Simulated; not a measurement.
# N_i (6-fold void) (−1) in a 72-atom cell of GaN (P6_3mc), part 2 of 2

Aim: the structure, spin and electronic states of N_i (6-fold void) in GaN (P6_3mc) with charge −1. The model is a cell of 72 host atoms with 1 N put in.

Plane-wave PAW DFT, r2SCAN and HSE06; relaxation and single points of a defect supercell at fixed charge in a uniform background.

So far. Step 3 (Levels and charges at this geometry): Under r2SCAN at the first k-point of a 2×2×2 shifted mesh, the highest filled state is spread over 4 of 73 atoms, and the lowest empty one, 2.14 eV above it, is spread over 69 of 73 atoms.

## 4. Relaxing the atoms, HSE06

Level of this step: plane-wave PAW DFT, HSE06; relaxation of all atoms of a supercell at fixed charge in a uniform background; PAW set soft_1.

A change of functional changes the forces, most of all where a carrier localises, so the structure is relaxed again under HSE06.

The sampling is now one point at (¼, ¼, ¼).

Input file qm1.hrelax/input.yaml:

```yaml
crystal:
  checkpoint: "../qm1.relax.run"
  host: checkpoint
total_charge: -1
basis:
  ecutwfc: 420
  xc_grid: 2
hamiltonian:
  xc: hse06
  pseudopotentials: { kind: paw, paw: { folder: soft_1 } }
kpoints:
  mp_grid: { grid: [1, 1, 1], shift: [0.25, 0.25, 0.25] }
scf:
  occupations: { method: fixed }
  max_iter: 100
output:
  forces: true
  charged_corrections:
    epsilon: [5.83, 5.83, 6.02]
    static_epsilon: [10.1, 10.1, 11.19]
    defect_position: [0.72109, 0.775513, 0.34375]
relax:
  f_tol: 0.03
  max_steps: 40
  escape_saddle: false
checkpoint:
  write: "../qm1.hrelax.run"
  compress: false
  write_wavefunctions: true
  write_every: 100000
```

The run is started by

```sh
$ dft run input.yaml --threads 32 --pin off --max-ram 84787MiB --backend cuda --events-out ev --progress --plain --runs-dir out --max-vram 78GiB
```

Numbers of over 12 decimals in the logs are rounded to 6 here.

Output:

```text
[...]
Warning: kpoints.mp_grid.shift: disabling space-group detection — at a shift other than 0 and half a step a hybrid functional's run that is held to the crystal's symmetry can end above its lowest state, and by default nothing tells of it, so the full k-mesh [...]
[...]
exact exchange: scf.exx.singularity resolves to wigner_seitz, which cuts the screened interaction at the faces of the exchange supercell's Wigner-Seitz cell, so that each pair interacts once, at the shortest of its separations (the periodic images that this [...]
[...]
davidson cushion auto → on  (no smearing: the cushion is to keep the highest requested band from converging to the state above it; pin scf.eigensolver.cushion to override)
[...]
Crystal: 73 atoms, lattice volume = 818.845 Å³
Basis set: ecut = 420 eV, 15995 PW (Γ), exchange–correlation on 128×128×144 points (8 copies of the dense FFT grid, shifted against one another)
[...]
Free energy (F): -150431.720773 eV
[...]
Internal energy: -150431.720773 eV  (E = F + TS)
E sigma→0 (E₀):  -150431.720773 eV
Fermi energy:    10.735988 eV
[...]
--- Forces (eV/Å), atoms counted from 1 ---
  atom   1  Ga    -0.00132842    -0.00149211    -0.00355274
  atom   2  Ga     0.00163988    -0.00049690    -0.00259736
  [... 4 atoms left out ...]
  [... 67 more lines of this table ...]
  max |Σ_I F_I| component: 1.55e-4 eV/Å
[...]
--- Band table (eV) ---
[...]
guard bands above this table: 37 of the run's 400 bands. The solve was not asked for them (output.publish_guard_bands: true or output.eigenvalues: true publishes all)
--- Relaxed structure (4 steps of the walk, 4 accepted, 0 SCFs on fresh bases) ---
  F+E_penalty+E_count = -150431.72077317 eV   max|allowed force component| = 2.210e-2 eV/Å
  atoms:
    - { symbol: Ga, position: [0.218966, 0.108451, 0.250965] }
    - { symbol: Ga, position: [0.109031, 0.219581, 0.499572] }
    [... 4 atoms left out ...]
  [... 67 more lines of this table ...]
```

Elapsed: 22 s, on 1 × NVIDIA GB200 with 32 threads of Arm Neoverse V2, shared host; peak memory 2.5 GiB; 89 s of CPU time.

The steps of the relaxation:

```tsv
step	energy less that of the first step (eV)	largest force component (eV/Å)
1	0.0000	0.3358
2	-0.0027	0.1753
3	-0.0038	0.0226
4	-0.0038	0.0221
```

The largest force component ends at 0.0221 eV/Å, within the tolerance of 0.03 eV/Å. The energy fell by 0.00 eV.

Neighbours of N73 at the end:

```tsv
atom	distance (Å)
N68	1.451
Ga65	1.823
Ga41	1.840
Ga66	2.246
Ga49	2.441
N67	2.659
N43	2.696
Ga70	2.902
N51	2.923
```

## 5. Single point on the relaxed structure

This run also reports how far each state near the gap is spread.

Input file qm1.hyb/input.yaml:

```yaml
crystal:
  checkpoint: "../qm1.hrelax.run"
  host: checkpoint
total_charge: -1
basis:
  ecutwfc: 420
  xc_grid: 2
hamiltonian:
  xc: hse06
  pseudopotentials: { kind: paw, paw: { folder: soft_1 } }
kpoints:
  mp_grid: { grid: [1, 1, 1], shift: [0.25, 0.25, 0.25] }
scf:
  occupations: { method: fixed }
  max_iter: 100
output:
  forces: true
  charged_corrections:
    epsilon: [5.83, 5.83, 6.02]
    static_epsilon: [10.1, 10.1, 11.19]
    defect_position: [0.72109, 0.775513, 0.34375]
  eigenvalues: true
  eigenstates: { localisation: true }
checkpoint:
  read: "../qm1.hrelax.run"
  write: "../qm1.hyb.run"
  compress: false
  write_wavefunctions: false
  write_every: 100000
```

Output:

```text
[...]
GPU FFT provider: cuFFT
GPU libraries: cuBLAS 13.8.1, cuFFT 12.4.0, cuSOLVER 12.3.2
[...]
Crystal: 73 atoms, lattice volume = 818.845 Å³
Basis set: ecut = 420 eV, 15995 PW (Γ), exchange–correlation on 128×128×144 points (8 copies of the dense FFT grid, shifted against one another)
Bands: 400, of which v1, the nominal top of the filled ones, is band 327 counted from 1 (326 counted from 0)
Symmetry: 1 space group operations
k-points: 1
[...]
GPU buffer pool allocated for 294912 grid points (all kernels)
GPU transforms: local potential and band sums: pruned to the plane-wave sphere, on 64×64×72
[...]
Exchange kernel: α = 0.2500, screened, ω = 0.2079 Å⁻¹, Wigner–Seitz truncation, v(0) = 874.4011 eV·Å³, q-mesh 1×1×1, nearest image of the exchange supercell L = 9.55 Å, pair-density grid 45×45×48, without the augmentation charges, whose exchange is taken in [...]
Frozen-core exchange: fock
[...]
SCF iter   2: F=-150431.720773 eV  HF=-150431.720773 eV  |Δ(HF+E_count)|=   2.88e-9  Δρ=1.12e-6  dr2=1.51e-8  Hψ=1075
SCF 1 converged in 2 iterations: F = -150431.720773 eV  dr2 = 1.51e-8
  Residual-converged pass: ⟨swp⟩=2.0  Hψ=807  notcnv=0  max |occ|·‖R‖ = 2.2e-6 eV (tolerance 6.7e-6 eV)  dr2=1.54e-8  dr2_onsite=7.05e-10  max |Δocc| = 0.0e0
[...]
hybrid outer 1: dexx = +2.229e-9 eV, tail = 3.25e-8 eV
[...]
SCF 2 converged in 4 iterations: F = -150431.720773 eV  dr2 = 3.66e-10
[...]
Free energy (F): -150431.720773 eV
[...]
Internal energy: -150431.720773 eV  (E = F + TS)
E sigma→0 (E₀):  -150431.720773 eV
Fermi energy:    10.736048 eV
[...]
--- Forces (eV/Å), atoms counted from 1 ---
  atom   1  Ga    -0.00132964    -0.00149484    -0.00356529
  atom   2  Ga     0.00162765    -0.00051168    -0.00261040
  [... 4 atoms left out ...]
  [... 67 more lines of this table ...]
  max |Σ_I F_I| component: 1.27e-4 eV/Å
[...]
--- Band table (eV) ---
[...]
```

Run time: 7 s. Hardware: 1 × NVIDIA GB200 with 32 threads; peak memory 2.5 GiB.

Under HSE06 at one point at (¼, ¼, ¼), the highest filled state is spread over 4 of 73 atoms, and the lowest empty one, 2.99 eV above it, is spread over 69 of 73 atoms.

From the caveats of place-levels on the HSE06 run of this state at one point at (¼, ¼, ¼), each cut to its opening words:

- charge −1: how wide its charge is, is not read beside other atoms or cores, and a band state would take no correction

## 6. What came out

```yaml
charge: −1
total_moment: none, the run has no spin polarisation
energy_gained_in_the_first_finished_relaxation_of_this_state_as_set_up: 7.67 eV, from the start as set up
largest_displacement_from_the_places_given_at_the_start_hse06: 1.03 Å, counted against the far atoms
neighbours_of_n73_hse06: N 1.45, Ga 1.82, Ga 1.84, Ga 2.25, Ga 2.44, N 2.66, N 2.70 Å
correction_by_place_levels_image_charge_and_alignment_hse06: 0.11 eV
highest_filled_state_at_the_first_k_point_r2scan_2x2x2_shifted_mesh: spread over 4 of 73 atoms
lowest_empty_state_at_the_first_k_point_r2scan_2x2x2_shifted_mesh: 2.14 eV above it, spread over 69 of 73 atoms
highest_filled_state_at_the_first_k_point_hse06_one_point_at: spread over 4 of 73 atoms
lowest_empty_state_at_the_first_k_point_hse06_one_point_at: 2.99 eV above it, spread over 69 of 73 atoms
```

**Reading.** At charge −1 the cell relaxes by 7.67 eV from its start (a figure that depends in part on that start) in its first finished relaxation; after the last one (HSE06) atoms stand up to 1.03 Å from the places given at the start; at the first k-point (r2SCAN, 2×2×2 shifted mesh) the highest filled state is spread over 4 of 73 atoms and the lowest empty one lies 2.14 eV above it. place-levels (HSE06) holds charge −1 at 0 μB (lowest) and 2 μB (2.60 eV over the lowest), and puts (0/−1) at 2.70 eV and (−1/−2) at 5.55 eV (no change of the lowest state) above the valence top, with a gap of 3.20 eV. The energy fell by 7.666 eV from the randomly displaced start; against the sites as typed, N73 ends farthest off, by 1.00 Å, once the mean shift is taken out. N73 ends 1.01 Å from where it was put, so the defect's name tells the start alone. Under r2SCAN at a 2×2×2 shifted mesh the largest force component on this structure is 0.19 eV/Å, so it isn't at rest in these settings. Under HSE06, from the first step to the last the energy fell by 0.004 eV, and the largest move was 0.009 Å (N73). Keep in mind (HSE06 results): one k-point off the zone centre stands for the whole zone.

[Logs are printed without paths, hosts, clocks, repeated set-up lines and the standing remarks that a program may print on its own settings, such as how far it seeks lower states.]

[Hosts, paths, dates, database ids (printed as entryN), source tags and the programs' standing remarks are cut or masked in the printed files.]

[A defect's name tells the site on which it was built; relaxed atoms can leave that site.]

[For some hosts the program warned that the k-mesh of the response run may be too coarse for force constants and the static dielectric constant; such warnings are not shown here.]
